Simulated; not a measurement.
# LaNbO4 (I4_1/a): the host for defect calculations

Aim: the runs on the perfect crystal LaNbO4 (I4_1/a) that a defect calculation needs first.

Main program and level: unnamed code; plane-wave PAW DFT, LDA; relaxation of the defect-free supercell from random displacements, a test of the host's stability.

## 1. Starting point

The cell holds 96 atoms: 16 La, 16 Nb and 64 O. Its edges and angles: a = 10.654 Å, b = 10.654 Å, c = 11.315 Å, α = 90.0°, β = 90.0°, γ = 90.0°.

## 2. Defect free supercell relaxed from displaced atoms

The input displaces the atoms at random before the relaxation, so that it can leave a symmetric saddle if there is one.

The input, pristine.rattled/input.yaml:

```yaml
crystal:
  lattice:
    - [10.6536516905, 0.0, 0.0]
    - [0.0, 10.6536516905, 0.0]
    - [0.0, 0.0, 11.314886271]
  atoms:
    - { symbol: La, position: [0.0, 0.0, 0.0] }
    - { symbol: La, position: [0.25, 0.25, 0.5] }
    - { symbol: La, position: [0.0, 0.25, 0.25] }
    - { symbol: La, position: [0.25, 0.0, 0.75] }
    - { symbol: Nb, position: [0.0, 0.0, 0.5] }
    - { symbol: Nb, position: [0.25, 0.25, 0.0] }
    - { symbol: Nb, position: [0.0, 0.25, 0.75] }
    - { symbol: Nb, position: [0.25, 0.0, 0.25] }
    - { symbol: O, position: [0.084552837, 0.1201668393, 0.4112414456] }
    - { symbol: O, position: [0.334552837, 0.3701668393, 0.9112414456] }
    - { symbol: O, position: [0.1298331607, 0.084552837, 0.1612414456] }
    - { symbol: O, position: [0.3798331607, 0.334552837, 0.6612414456] }
    - { symbol: O, position: [0.1201668393, 0.165447163, 0.6612414456] }
    - { symbol: O, position: [0.3701668393, 0.415447163, 0.1612414456] }
    - { symbol: O, position: [0.165447163, 0.1298331607, 0.9112414456] }
    - { symbol: O, position: [0.415447163, 0.3798331607, 0.4112414456] }
    - { symbol: O, position: [0.084552837, 0.3701668393, 0.8387585544] }
    - { symbol: O, position: [0.334552837, 0.1201668393, 0.3387585544] }
    - { symbol: O, position: [0.1298331607, 0.334552837, 0.0887585544] }
    - { symbol: O, position: [0.3798331607, 0.084552837, 0.5887585544] }
    - { symbol: O, position: [0.1201668393, 0.415447163, 0.5887585544] }
    - { symbol: O, position: [0.3701668393, 0.165447163, 0.0887585544] }
    - { symbol: O, position: [0.165447163, 0.3798331607, 0.3387585544] }
    - { symbol: O, position: [0.415447163, 0.1298331607, 0.8387585544] }
    - { symbol: La, position: [0.0, 0.5, 0.0] }
    - { symbol: La, position: [0.25, 0.75, 0.5] }
    - { symbol: La, position: [0.0, 0.75, 0.25] }
    - { symbol: La, position: [0.25, 0.5, 0.75] }
    - { symbol: Nb, position: [0.0, 0.5, 0.5] }
    - { symbol: Nb, position: [0.25, 0.75, 0.0] }
[... 60 atom lines left out ...]
    - { symbol: O, position: [0.6298331607, 0.834552837, 0.0887585544] }
    - { symbol: O, position: [0.8798331607, 0.584552837, 0.5887585544] }
    - { symbol: O, position: [0.6201668393, 0.915447163, 0.5887585544] }
    - { symbol: O, position: [0.8701668393, 0.665447163, 0.0887585544] }
    - { symbol: O, position: [0.665447163, 0.8798331607, 0.3387585544] }
    - { symbol: O, position: [0.915447163, 0.6298331607, 0.8387585544] }
basis:
  ecutwfc: 420
  xc_grid: 2
hamiltonian:
  xc: lda
kpoints:
  mp_grid: { grid: [1, 1, 1] }
scf:
  occupations: { method: fermi_dirac, width: 0.01 }
  max_iter: 80
output:
  forces: true
relax:
  f_tol: 0.01
  max_steps: 120
  random_displacement: { amplitude: 0.08, seed: 57 }
checkpoint:
  write: "../pristine.rattled.run"
  compress: false
  write_wavefunctions: false
  write_every: 100000
```

Run with:

```bash
$ dft run input.yaml --threads 4 --pin off --max-ram 7536MiB --backend cpu --events-out ev --progress --plain --runs-dir out
```

Numbers of over 12 decimals in the logs are rounded to 6 here.

The program printed:

```text
[... repeated set-up lines and file paths are left out, and long positions are rounded to six places ...]
Engine: dft, aarch64-unknown-linux-gnu
Pseudopotentials: kind: paw
Pseudopotential: La, paw, valence charge 11, recommended cutoff 420 eV (normal), La.paw
Pseudopotential: Nb, paw, valence charge 13, recommended cutoff 420 eV (normal), Nb.paw
Pseudopotential: O, paw, valence charge 6, recommended cutoff 420 eV (normal), O.paw
Functional definition: SPW92
  exchange = slater_x
  correlation = pw_c
Crystal: 96 atoms, lattice volume = 1284.243 Å³
Basis set: ecut = 420 eV, 25065 PW (Γ), exchange–correlation on 144×144×160 points (8 copies of the dense FFT grid, shifted against one another)
Bands: 480, of which v1, the nominal top of the filled ones, is band 384 counted from 1 (383 counted from 0)
Symmetry: 1 space group operations
k-points: 1
Non-local potential: La, projectors of the file, l = 0: 3, l = 1: 2, l = 2: 2, l = 3: 3
Non-local potential: Nb, projectors of the file, l = 0: 3, l = 1: 2, l = 2: 2, l = 3: 1
Non-local potential: O, projectors of the file, l = 0: 2, l = 1: 2, l = 2: 1
PAW form: soft (Blöchl's): semilocal exchange-correlation on the pseudo side does not see the compensation charge
PAW frozen core: La, regenerated for the run's functional, and the local potential with it (the file was generated under x = pbe(κ = 0.804, μ = 0.219515), c = pbe(β = 0.066725))
PAW frozen core: Nb, regenerated for the run's functional, and the local potential with it (the file was generated under x = pbe(κ = 0.804, μ = 0.219515), c = pbe(β = 0.066725))
PAW frozen core: O, regenerated for the run's functional, and the local potential with it (the file was generated under x = pbe(κ = 0.804, μ = 0.219515), c = pbe(β = 0.066725))
PAW one-centre angular grid: La, 590 points (default); XC on 64 Gauss nodes
PAW one-centre angular grid: Nb, 590 points (default); XC on 64 Gauss nodes
PAW one-centre angular grid: O, 110 points (default); XC on 64 Gauss nodes
Initial density: superposition of atomic densities (neutral atoms: chi_scale 0, normalization atom), corrected by the library's trained network
Initial wavefunctions: pseudopotential atomic-orbital guess
Functional: x = slater, c = lda
SCF iter   1: F=—  HF=-203978.391577 eV  |F-HF|=—  |Δ(HF+E_count)|=         —  Δρ=1.81e-2  dr2=4.02e0  ethr=1.77e-3  ⟨swp⟩=6.0  Hψ=1897  notcnv=0  defer=72
preconditioner: auto → Resta (q_TF=auto, 2.504 Å⁻¹)  ε∞=5.9  [insulator: Δε(μ)=3.194 eV  Ē_g=11.531 eV  σ=0.010 eV  W_gap=1.00  n_scr=356 (ndim 8)  ℏωp=25.5 eV  f_vac=0.025  D(μ)=0.00/eV (n_scr^D=0)  ε∞_Penn≈5.9]
SCF iter   2: F=—  HF=-203977.594811 eV  |F-HF|=—  |Δ(HF+E_count)|=   7.97e-1  Δρ=6.95e-3  dr2=4.29e-1  ethr=5.24e-4  ⟨swp⟩=2.0  Hψ=860  notcnv=0  defer=92
SCF iter   3: F=—  HF=-203977.511921 eV  |F-HF|=—  |Δ(HF+E_count)|=   8.29e-2  Δρ=2.61e-3  dr2=5.66e-2  ethr=5.58e-5  ⟨swp⟩=2.0  Hψ=698  notcnv=0  defer=92
SCF iter   4: F=—  HF=-203977.500171 eV  |F-HF|=—  |Δ(HF+E_count)|=   1.18e-2  Δρ=9.24e-4  dr2=1.03e-2  ethr=7.36e-6  ⟨swp⟩=4.0  Hψ=589  notcnv=0  defer=92
SCF iter   5: F=—  HF=-203977.498370 eV  |F-HF|=—  |Δ(HF+E_count)|=   1.80e-3  Δρ=2.84e-4  dr2=1.22e-3  ethr=1.34e-6  ⟨swp⟩=2.0  Hψ=696  notcnv=0  defer=92
SCF iter   6: F=—  HF=-203977.499112 eV  |F-HF|=—  |Δ(HF+E_count)|=   7.42e-4  Δρ=9.18e-5  dr2=1.29e-4  ethr=1.59e-7  ⟨swp⟩=2.0  Hψ=723  notcnv=0  defer=92
SCF iter   7: F=—  HF=-203977.499139 eV  |F-HF|=—  |Δ(HF+E_count)|=   2.75e-5  Δρ=8.76e-5  dr2=9.13e-5  ethr=1.68e-8  ⟨swp⟩=2.0  Hψ=771  notcnv=0  defer=92
SCF iter   8: F=-203977.499125 eV  HF=-203977.499125 eV  |F-HF|=3.39e-7  |Δ(HF+E_count)|=   1.47e-5  Δρ=1.29e-5  dr2=2.08e-6  ethr=3.26e-10  ⟨swp⟩=4.0  Hψ=1944  notcnv=0
SCF 1 converged in 8 iterations: F = -203977.499125 eV  dr2 = 2.08e-6
  greatest PAW one-centre occupation: 0.998 electrons in one spin orbital (limit 2), on the Nb atom at site 52 (counted from 0), in its partial waves of l = 0
relax step   1: F+E_penalty+E_count = -203977.49912505 eV  Δ(F+E_penalty+E_count) = +0.000e0 eV  max|allowed force component| = 5.708e0 eV/Å  Δτ_max = 0.0000 Å  (8 SCF iters, dr2 threshold 2.50e-6 eV, accepted)
[... the SCF cycles and remarks between the steps are left out from here to the last step ...]
relax step   2: F+E_penalty+E_count = -203981.21402080 eV  Δ(F+E_penalty+E_count) = -3.715e0 eV  max|allowed force component| = 1.681e0 eV/Å  Δτ_max = 0.1947 Å  (7 SCF iters, dr2 threshold 1.00e-4 eV, accepted)
relax step   3: F+E_penalty+E_count = -203982.73803776 eV  Δ(F+E_penalty+E_count) = -1.524e0 eV  max|allowed force component| = 9.312e-2 eV/Å  Δτ_max = 0.1236 Å  (7 SCF iters, dr2 threshold 1.00e-4 eV, accepted)
relax step   4: F+E_penalty+E_count = -203982.75214002 eV  Δ(F+E_penalty+E_count) = -1.410e-2 eV  max|allowed force component| = 9.649e-3 eV/Å  Δτ_max = 0.0265 Å  (7 SCF iters, dr2 threshold 5.42e-7 eV, accepted)
iter 1 solved again at ethr=1.24e-11 eV; its pass at ethr=3.10e-3 eV (dr2=9.55e-8 eV) is discarded
SCF iter   1: F=—  HF=-203982.752140 eV  |F-HF|=—  |Δ(HF+E_count)|=         —  Δρ=2.73e-6  dr2=9.56e-8  ethr=1.24e-11  ⟨swp⟩=1.0  Hψ=1112  notcnv=0  defer=85
SCF iter   2: F=-203982.752140 eV  HF=-203982.752140 eV  |F-HF|=9.60e-10  |Δ(HF+E_count)|=   5.97e-9  Δρ=1.60e-6  dr2=3.88e-8  ethr=1.24e-11  ⟨swp⟩=3.0  Hψ=1252  notcnv=0
SCF 5 converged in 2 iterations: F = -203982.752140 eV  dr2 = 3.88e-8
relax step   5: F+E_penalty+E_count = -203982.75214004 eV  Δ(F+E_penalty+E_count) = -1.592e-8 eV  max|allowed force component| = 9.651e-3 eV/Å  Δτ_max = 0.0000 Å  (2 SCF iters, accepted)
SCF converged after 2 iterations
Free energy (F): -203982.752140 eV
Harris-Foulkes:  -203982.752140 eV  (|F-HF|=9.60e-10)
Internal energy: -203982.752140 eV  (E = F + TS)
E sigma→0 (E₀):  -203982.752140 eV
Fermi energy:    11.103853 eV
--- Per-component energies (eV) ---
  E_band       = -2652.541769
  E_kinetic    = 20604.247664
  E_local      = -42015.755166  (includes V_loc(G=0)·N_el)
  E_nonlocal   = 6727.875708
  E_hartree    = 14497.665193
  E_xc         = -9672.598666
  E_vxc        = -11762.767149  (∫ρ·V_xc dr)
  E_paw        = -140755.799918  (= ΣΔE_a)
  E_vpaw       = -5201.635001  (= ΣTr[D̂ρ^β])
  E_aug_tail   = 0.159941  (compensation charges beyond the density's cutoff)
  E_ewald      = -53386.724442
  E_core_change = 18.177546  (= ΣΔE_core)
  E_smearing   = -0.000000  (= −TS)
  E_closure    = -0.000000  (closes the sum)
  Σ components = -203982.752140   (vs F -203982.752140, Δ=0.00e0)
--- Forces (eV/Å), atoms counted from 1 ---
  atom   1  La    -0.00191530     0.00099109     0.00346812
[...]
atom  12  O     -0.00331023    -0.00028160     0.00011178
  atom  13  O      0.00410733    -0.00161980     0.00006710
  atom  14  O     -0.00209859     0.00145119     0.00365194
  atom  15  O      0.00161961    -0.00575772     0.00027142
  atom  16  O      0.00118422    -0.00692931     0.00209503
  atom  17  O      0.00108102     0.00039340     0.00188176
  atom  18  O      0.00077987     0.00198480     0.00304529
  atom  19  O     -0.00158248    -0.00038963    -0.00454003
  atom  20  O     -0.00220299    -0.00114666    -0.00130775
  atom  21  O      0.00779856    -0.00435865     0.00052975
  atom  22  O     -0.00102530     0.00346199     0.00275697
  atom  23  O     -0.00001292    -0.00330781    -0.00163467
  atom  24  O     -0.00334709    -0.00675455    -0.00023044
  atom  25  La    -0.00341985    -0.00216959     0.00388858
  atom  26  La     0.00125945    -0.00211530    -0.00405229
  atom  27  La     0.00176467    -0.00308930    -0.00243300
  atom  28  La     0.00145036    -0.00190776     0.00127938
  atom  29  Nb    -0.00604200    -0.00160063    -0.00308588
  atom  30  Nb     0.00965142     0.00310598     0.00044757
  atom  31  Nb    -0.00590234    -0.00242380     0.00107761
  atom  32  Nb     0.00522653    -0.00164683     0.00143279
  atom  33  O      0.00261574     0.00614006     0.00223224
  atom  34  O     -0.00184988     0.00117909     0.00450631
  atom  35  O     -0.00299474    -0.00366049    -0.00150926
  atom  36  O     -0.00244386     0.00187660     0.00109403
  atom  37  O      0.00242108     0.00317220     0.00401949
  atom  38  O     -0.00123911     0.00058019     0.00006296
  atom  39  O      0.00051889     0.00055356     0.00338862
  atom  40  O     -0.00017379    -0.00426498    -0.00057559
[...]
atom  85  O      0.00050492     0.00586236     0.00146567
  atom  86  O     -0.00094458     0.00357897     0.00037564
  atom  87  O     -0.00038047     0.00011328     0.00072672
  atom  88  O      0.00094646    -0.00022781    -0.00005952
  atom  89  O     -0.00151377     0.00176736     0.00038282
  atom  90  O     -0.00301586     0.00510758     0.00012331
  atom  91  O      0.00105115    -0.00316440    -0.00507057
  atom  92  O     -0.00239301    -0.00195633    -0.00071815
  atom  93  O      0.00247235     0.00191174    -0.00263640
  atom  94  O      0.00564311    -0.00141057     0.00162447
  atom  95  O      0.00023590    -0.00443117    -0.00145532
  atom  96  O      0.00301541     0.00119879    -0.00632864
  max |Σ_I F_I| component: 6.29e-5 eV/Å
--- Relaxed structure (5 steps of the walk, 5 accepted, 0 SCFs on fresh bases) ---
  F+E_penalty+E_count = -203982.75214004 eV   max|allowed force component| = 9.651e-3 eV/Å
  atoms:
    - { symbol: La, position: [-0.000479, 3.393626066977345e-6, 0.000471] }
    - { symbol: La, position: [0.249586, 0.250024, 0.500479] }
    - { symbol: La, position: [-0.000482, 0.249961, 0.250416] }
    - { symbol: La, position: [0.249499, -1.3277868370041686e-5, 0.750501] }
    - { symbol: Nb, position: [-0.000358, -2.4137864538746795e-5, 0.500452] }
    - { symbol: Nb, position: [0.249613, 0.250080, 0.000380] }
    - { symbol: Nb, position: [-0.000319, 0.249987, 0.750987] }
    - { symbol: Nb, position: [0.249601, 5.7240659598592854e-5, 0.250059] }
    - { symbol: O, position: [0.083723, 0.120564, 0.411869] }
    - { symbol: O, position: [0.334213, 0.370328, 0.911803] }
    - { symbol: O, position: [0.129197, 0.084540, 0.161506] }
    - { symbol: O, position: [0.379594, 0.334427, 0.661840] }
    - { symbol: O, position: [0.119631, 0.165748, 0.661834] }
    - { symbol: O, position: [0.370059, 0.415616, 0.161890] }
    - { symbol: O, position: [0.164798, 0.130256, 0.911439] }
    - { symbol: O, position: [0.415252, 0.379805, 0.411892] }
    - { symbol: O, position: [0.084243, 0.370632, 0.839178] }
    - { symbol: O, position: [0.333603, 0.120462, 0.338823] }
    - { symbol: O, position: [0.129600, 0.334589, 0.089344] }
    - { symbol: O, position: [0.379037, 0.084372, 0.589193] }
    - { symbol: O, position: [0.120008, 0.415931, 0.588914] }
    - { symbol: O, position: [0.369701, 0.165371, 0.089055] }
    - { symbol: O, position: [0.165006, 0.380071, 0.339283] }
    - { symbol: O, position: [0.415093, 0.129803, 0.839293] }
    - { symbol: La, position: [-0.000117, 0.500167, 0.000527] }
    - { symbol: La, position: [0.249799, 0.750121, 0.500419] }
    - { symbol: La, position: [-0.000210, 0.750168, 0.250487] }
    - { symbol: La, position: [0.249848, 0.500134, 0.750401] }
    - { symbol: Nb, position: [-0.000151, 0.499958, 0.499899] }
    - { symbol: Nb, position: [0.249766, 0.750030, 0.000807] }
    - { symbol: Nb, position: [-7.947391971044623e-5, 0.749933, 0.750481] }
    - { symbol: Nb, position: [0.249762, 0.500099, 0.250523] }
    - { symbol: O, position: [0.084416, 0.620351, 0.411423] }
    - { symbol: O, position: [0.333829, 0.870250, 0.911837] }
    - { symbol: O, position: [0.130000, 0.584888, 0.161492] }
    - { symbol: O, position: [0.379430, 0.834578, 0.661598] }
    - { symbol: O, position: [0.120377, 0.665837, 0.661770] }
    - { symbol: O, position: [0.370081, 0.915450, 0.161734] }
    - { symbol: O, position: [0.165527, 0.629974, 0.911725] }
    - { symbol: O, position: [0.415550, 0.879821, 0.411891] }
    - { symbol: O, position: [0.083908, 0.870419, 0.839249] }
    - { symbol: O, position: [0.334357, 0.620212, 0.339260] }
    - { symbol: O, position: [0.129652, 0.834791, 0.089454] }
    - { symbol: O, position: [0.380010, 0.584672, 0.589292] }
    - { symbol: O, position: [0.119920, 0.915689, 0.589214] }
    - { symbol: O, position: [0.370423, 0.665640, 0.089125] }
    - { symbol: O, position: [0.165425, 0.880075, 0.339250] }
    - { symbol: O, position: [0.415761, 0.629667, 0.838902] }
    - { symbol: La, position: [0.499686, -0.000235, 0.000443] }
    - { symbol: La, position: [0.749652, 0.249660, 0.500572] }
    - { symbol: La, position: [0.499580, 0.249801, 0.250491] }
    - { symbol: La, position: [0.749693, -0.000339, 0.750531] }
    - { symbol: Nb, position: [0.499696, -0.000219, 0.501054] }
    - { symbol: Nb, position: [0.749616, 0.249915, 2.9751465497128298e-5] }
    - { symbol: Nb, position: [0.499735, 0.249822, 0.750542] }
    - { symbol: Nb, position: [0.749576, -0.000154, 0.250542] }
    - { symbol: O, position: [0.583923, 0.119765, 0.411923] }
    - { symbol: O, position: [0.834568, 0.370088, 0.911627] }
    - { symbol: O, position: [0.629031, 0.083999, 0.162014] }
    - { symbol: O, position: [0.879466, 0.333922, 0.661912] }
    - { symbol: O, position: [0.619440, 0.164893, 0.661511] }
    - { symbol: O, position: [0.869945, 0.415889, 0.161837] }
    - { symbol: O, position: [0.665124, 0.129432, 0.911571] }
    - { symbol: O, position: [0.914995, 0.379564, 0.411587] }
[...]
- { symbol: La, position: [0.499909, 0.499934, 0.000497] }
    - { symbol: La, position: [0.749947, 0.749727, 0.500540] }
    - { symbol: La, position: [0.499887, 0.749912, 0.250571] }
    - { symbol: La, position: [0.750041, 0.499814, 0.750463] }
    - { symbol: Nb, position: [0.499993, 0.499838, 0.500591] }
    - { symbol: Nb, position: [0.749764, 0.749855, 0.000560] }
    - { symbol: Nb, position: [0.499859, 0.749818, 0.749908] }
    - { symbol: Nb, position: [0.749773, 0.499836, 0.250929] }
[...]
- { symbol: O, position: [0.620276, 0.665060, 0.661554] }
    - { symbol: O, position: [0.869954, 0.915660, 0.161769] }
    - { symbol: O, position: [0.665786, 0.629240, 0.911958] }
    - { symbol: O, position: [0.915454, 0.879575, 0.411760] }
    - { symbol: O, position: [0.584053, 0.869679, 0.839220] }
    - { symbol: O, position: [0.834626, 0.619953, 0.339517] }
    - { symbol: O, position: [0.629492, 0.834261, 0.089309] }
    - { symbol: O, position: [0.879965, 0.584164, 0.589172] }
    - { symbol: O, position: [0.619777, 0.914843, 0.589674] }
    - { symbol: O, position: [0.870328, 0.665882, 0.089179] }
    - { symbol: O, position: [0.665599, 0.879392, 0.339338] }
    - { symbol: O, position: [0.915586, 0.629641, 0.839211] }
```

Elapsed: 2.3 min, on 4 threads of Arm Neoverse N1, shared host; peak memory 1.9 GiB; 8.8 min of CPU time.

The steps of the relaxation:

```csv
step,energy less that of the first step (eV),largest force component (eV/Å)
1,0.0000,5.7080
2,-3.7149,1.6812
3,-5.2389,0.0931
4,-5.2530,0.0096
5,-5.2530,0.0097
```

The relaxation ends 55 meV an atom lower than the displaced start, with a largest force component of 0.0097 eV/Å.

## 3. What came out

```
symmetric supercell less the displaced and relaxed one : 0.000 eV
```

In words: The energy fell by 5.253 eV from the randomly displaced start; against the sites as typed, O18 ends farthest off, by 0.01 Å, once the mean shift is taken out. The displaced cell ends within 0.01 eV of the symmetric one, so no lower structure shows in this supercell. All at zero temperature.

[Logs are printed without paths, hosts, clocks, repeated set-up lines and the standing remarks that a program may print on its own settings, such as how far it seeks lower states.]

[Hosts, paths, dates, database ids (printed as entryN), source tags and the programs' standing remarks are cut or masked in the printed files.]

[Runs of the host that timed out are not shown.]

[For some hosts the program warned that the k-mesh of the response run may be too coarse for force constants and the static dielectric constant; such warnings are not always shown.]
